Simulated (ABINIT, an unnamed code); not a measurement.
# B2O3 (Cmc2_1): G0W0 on several meshes in ABINIT

Aim: the GW shift of B2O3 (Cmc2_1) against the k mesh.

Program: ABINIT 10.8.3. Level of theory: LDA and many-body steps on it, plane waves. Results are calculated unless marked as measured.

This is a report of a sequence of runs, with most program output left out.

## (1) The starting structure

It takes space group Cmc2_1 (No. 36, orthorhombic). The conventional cell has a = 7.817 Å, b = 4.618 Å, c = 4.133 Å, α = 90.00°, β = 90.00°, γ = 90.00°. Nearest to B lie 4 O at 1.38 to 1.51 Å. Nearest to O lie 2 B at 1.38 Å. O has 3 B at 1.50 to 1.51 Å nearest. Farther neighbours and most contacts between anions are not listed.

Structure file:

```cif
data_structure
_symmetry_space_group_name_H-M 'P 1'
_symmetry_Int_Tables_number 1
_cell_length_a 4.5398
_cell_length_b 4.5398
_cell_length_c 4.1334
_cell_angle_alpha 90.000
_cell_angle_beta 90.000
_cell_angle_gamma 61.149
_cell_volume 74.62
loop_
_atom_site_label
_atom_site_type_symbol
_atom_site_fract_x
_atom_site_fract_y
_atom_site_fract_z
_atom_site_occupancy
B1 B 0.32445 0.00556 0.43221 1
B2 B 0.67555 0.99444 0.93221 1
B3 B 0.00556 0.32445 0.93221 1
B4 B 0.99444 0.67555 0.43221 1
O5 O 0.24512 0.75488 0.49981 1
O6 O 0.75488 0.24512 0.99981 1
O7 O 0.66052 0.92112 0.58159 1
O8 O 0.33948 0.07888 0.08159 1
O9 O 0.92112 0.66052 0.08159 1
O10 O 0.07888 0.33948 0.58159 1
```

The cell and positions are those that the Materials Project relaxed with its own functionals (PBE, PBE+U or r2SCAN), kept fixed.

## (2) Empty states on the mesh, 3×3×2 mesh, 159 bands

This step: ABINIT 10.8.3; DFT, LDA, plane waves, norm-conserving pseudopotentials.

The sums over transitions need many empty states on a uniform mesh; this step solves for them.

File run.abi:

```
acell 3*1.0 Angstrom
rprim 
  3.908652957500 -2.309224812200 0.000000000000
  3.908652957500 2.309224812200 0.000000000000
  0.000000000000 0.000000000000 4.133428500000
ntypat 2
znucl 5 8
natom 10
typat 1 1 1 1 2 2 2 2 2 2
xred 
  0.324448730000 0.005559930000 0.432205470000
  0.675551270000 0.994440070000 0.932205470000
  0.005559930000 0.324448730000 0.932205470000
  0.994440070000 0.675551270000 0.432205470000
  0.245118930000 0.754881070000 0.499814370000
  0.754881070000 0.245118930000 0.999814370000
  0.660523020000 0.921122190000 0.581586350000
  0.339476980000 0.078877810000 0.081586350000
  0.921122190000 0.660523020000 0.081586350000
  0.078877810000 0.339476980000 0.581586350000
pp_dirpath "pseudos"
pseudos "B.upf, O.upf"
ecut 36
ngkpt 3 3 2
nshiftk 1
shiftk 0 0 0
kptopt 1
chksymbreak 0
iscf -2
irdden 1
istwfk *1
nband 159
nbdbuf 14
tolwfr 1e-09
nstep 60
prtvol 0
indata_prefix "in"
outdata_prefix "out"
tmpdata_prefix "tmp"
```

Run with:

```sh
OMP_NUM_THREADS=1 mpirun -n 4 abinit run.abi > log
```

Run time: 66 s. Hardware: 4 MPI ranks of Intel Xeon 6975P-C (Granite Rapids), shared host; peak memory 0.47 GiB.

This step gave:

```
gap                                                           : 8.480 eV
k of the valence top                                          : 0, 0, 0.5
k of the conduction bottom                                    : 0, 0, 0
least direct gap                                              : 8.726 eV
k points computed                                             : 8
lowest point of the top converged band, above the valence top : 71.4797 eV
```

On this mesh the gap is 8.480 eV.

The density comes from a self-consistent run that is not shown.

## (3) Screening, 3×3×2 mesh, 73 bands, screening to 114.3 eV

The RPA dielectric matrix is built and inverted for each q.

This step: RPA screening on LDA, plane waves, norm-conserving pseudopotentials.

Edit run.abi of step 2 so:

```diff
@@ -28,10 +28,11 @@
 chksymbreak 0
-iscf -2
-irdden 1
 istwfk *1
-nband 159
-nbdbuf 14
-tolwfr 1e-09
-nstep 60
-prtvol 0
+occopt 1
+irdwfk 1
+optdriver 3
+nband 73
+ecuteps 4.2
+inclvkb 2
+awtr 1
+symchi 1
 indata_prefix "in"
```

Run time: 43 s. Hardware: 4 MPI ranks; peak memory 1.1 GiB.

This step gave:

```
ε∞ with local fields, on this mesh, along the program's q direction : 2.918
the same without local fields                                       : 3.061
plasma frequency                                                    : 29.78 eV
plane waves in the screening matrix                                 : 201
```

Local fields lower ε∞ by 5 %. On a Γ-centred mesh this coarse the value itself is usually too large, while a short band sum pulls it down.

## (4) 3×3×2

The self-energy is evaluated for the states that the input lists, and the levels follow from it, in one-shot runs by the linearised quasiparticle equation.

This step: G0W0 on LDA, plane waves, norm-conserving pseudopotentials.

Edit run.abi of step 3 so:

```diff
@@ -31,8 +31,17 @@
 irdwfk 1
-optdriver 3
+optdriver 4
 nband 73
+gwcalctyp 0
+ecutsigx 36
+symsigma 1
+nkptgw 2
+kptgw 
+  0.0000000000 0.0000000000 0.5000000000
+  0.0000000000 0.0000000000 0.0000000000
+bdgw 
+  23 26
+  23 26
 ecuteps 4.2
-inclvkb 2
-awtr 1
-symchi 1
+irdscr 1
+ppmodel 1
 indata_prefix "in"
```

It took 5.8 s on 4 MPI ranks; peak memory 1 GiB; 22 s of CPU time.

This step gave:

| Item | Value |
| --- | --- |
| G0W0 gap on the points computed | 11.30 eV |
| starting gap on the mesh | 8.480 eV |
| k of the valence top | 0, 0, 0.5 |
| k of the conduction bottom | 0, 0, 0 |
| Z at the valence top | 0.826 |
| Z at the conduction bottom | 0.87 |
| least direct G0W0 gap on the computed points | 11.53 eV |

The gap on the mesh goes from 8.48 eV to 11.30 eV, a correction of +2.82 eV.

## (5) Empty states on the mesh, 3×3×4 mesh, 79 bands

This step: DFT, LDA, plane waves, norm-conserving pseudopotentials.

Edit run.abi of step 4 so:

```diff
@@ -23,3 +23,3 @@
 ecut 36
-ngkpt 3 3 2
+ngkpt 3 3 4
 nshiftk 1
@@ -28,20 +28,10 @@
 chksymbreak 0
+iscf -2
+irdden 1
 istwfk *1
-occopt 1
-irdwfk 1
-optdriver 4
-nband 73
-gwcalctyp 0
-ecutsigx 36
-symsigma 1
-nkptgw 2
-kptgw 
-  0.0000000000 0.0000000000 0.5000000000
-  0.0000000000 0.0000000000 0.0000000000
-bdgw 
-  23 26
-  23 26
-ecuteps 4.2
-irdscr 1
-ppmodel 1
+nband 79
+nbdbuf 6
+tolwfr 1e-09
+nstep 60
+prtvol 0
 indata_prefix "in"
```

The job ended after 39 s (4 MPI ranks; peak memory 0.41 GiB; 2.6 min of CPU time).

This step gave:

| Item | Value |
| --- | --- |
| gap | 8.480 eV |
| k of the valence top | 0, 0, 0.5 |
| k of the conduction bottom | 0, 0, 0 |
| least direct gap | 8.726 eV |
| k points computed | 12 |
| lowest point of the top converged band, above the valence top | 37.80 eV |

On this mesh the gap is 8.480 eV.

## (6) Screening, 3×3×4 mesh, 73 bands, screening to 114.3 eV

This step: RPA screening on LDA, plane waves, norm-conserving pseudopotentials.

Edit run.abi of step 5 so:

```diff
@@ -28,10 +28,11 @@
 chksymbreak 0
-iscf -2
-irdden 1
 istwfk *1
-nband 79
-nbdbuf 6
-tolwfr 1e-09
-nstep 60
-prtvol 0
+occopt 1
+irdwfk 1
+optdriver 3
+nband 73
+ecuteps 4.2
+inclvkb 2
+awtr 1
+symchi 1
 indata_prefix "in"
```

Elapsed: 75 s, on 4 MPI ranks; peak memory 1.5 GiB.

This step gave:

| Property | Result |
| --- | --- |
| ε∞ with local fields, on this mesh, along the program's q direction | 2.920 |
| the same without local fields | 3.063 |
| plasma frequency | 29.78 eV |
| plane waves in the screening matrix | 201 |

## (7) 3×3×4

This step: G0W0 on LDA, plane waves, norm-conserving pseudopotentials.

Edit run.abi of step 6 so:

```diff
@@ -31,8 +31,17 @@
 irdwfk 1
-optdriver 3
+optdriver 4
 nband 73
+gwcalctyp 0
+ecutsigx 36
+symsigma 1
+nkptgw 2
+kptgw 
+  0.0000000000 0.0000000000 0.5000000000
+  0.0000000000 0.0000000000 0.0000000000
+bdgw 
+  23 26
+  23 26
 ecuteps 4.2
-inclvkb 2
-awtr 1
-symchi 1
+irdscr 1
+ppmodel 1
 indata_prefix "in"
```

Run time: 10 s. Hardware: 4 MPI ranks; peak memory 0.96 GiB.

This step gave:

```
G0W0 gap on the points computed              : 11.32 eV
starting gap on the mesh                     : 8.480 eV
k of the valence top                         : 0, 0, 0.5
k of the conduction bottom                   : 0, 0, 0
Z at the valence top                         : 0.826
Z at the conduction bottom                   : 0.87
least direct G0W0 gap on the computed points : 11.56 eV
```

Against G0W0 in ABINIT (3×3×2 mesh, 73 bands, screening to 114.3 eV, Godby-Needs plasmon pole), the gap moves by +0.020 eV.

## (8) Side by side

Times are wall times on 4 MPI ranks of Intel Xeon 6975P-C (Granite Rapids), shared host, good to a factor of about two. A run's time includes the screening step that it read.

```csv
run,mesh,bands,screening cutoff (eV),DFT gap (eV),gap on the mesh (eV),direct (eV),ε∞ used,time
3×3×2,3×3×2,73,114.3,8.480,11.305,11.530,2.92,49 s
3×3×4,3×3×4,73,114.3,8.480,11.325,11.556,2.92,85 s
```

## (9) Summary of results

* 3×3×2: 11.305 eV
* 3×3×4: 11.325 eV
* known limits: not at the basis limit; coarse k mesh

**Reading.** 3×3×4: +0.020 eV against 3×3×2. Bands and cutoff are finite, so the gap is not at the basis limit. The miss can reach some tenths of an eV and take either sign; the mesh is an error of its own. In the G0W0 runs levels were corrected at 2 k points alone, so a gap called «on the mesh» is the least over those, and an edge elsewhere would be missed. The 3×3×2 mesh is coarse for this cell, which bears on the long-range parts of exchange and screening.

[Paths, hosts, dates, memory and timing lines, banners, echoed tables and standing remarks are left out of the program output.]

[Logs are printed without paths, hosts, clocks, repeated set-up lines and the standing remarks that a program may print on its own settings, such as how far it seeks lower states.]

[Runs of the session that timed out or met a known fault of the program may be left out.]

[Hosts, paths, dates, database ids (printed as entryN), source tags and the programs' standing remarks are cut or masked in the printed files.]

[G0W0 gaps are taken among the corrected bands and points alone; a level outside them can change the order at an edge.]

[Where the unnamed code stands beside ABINIT at settings called matched, ABINIT's density can come from a denser mesh and the files from another edition; pairs whose starting gaps differed by over 0.03 eV were left out, so agreement reads better than it is.]
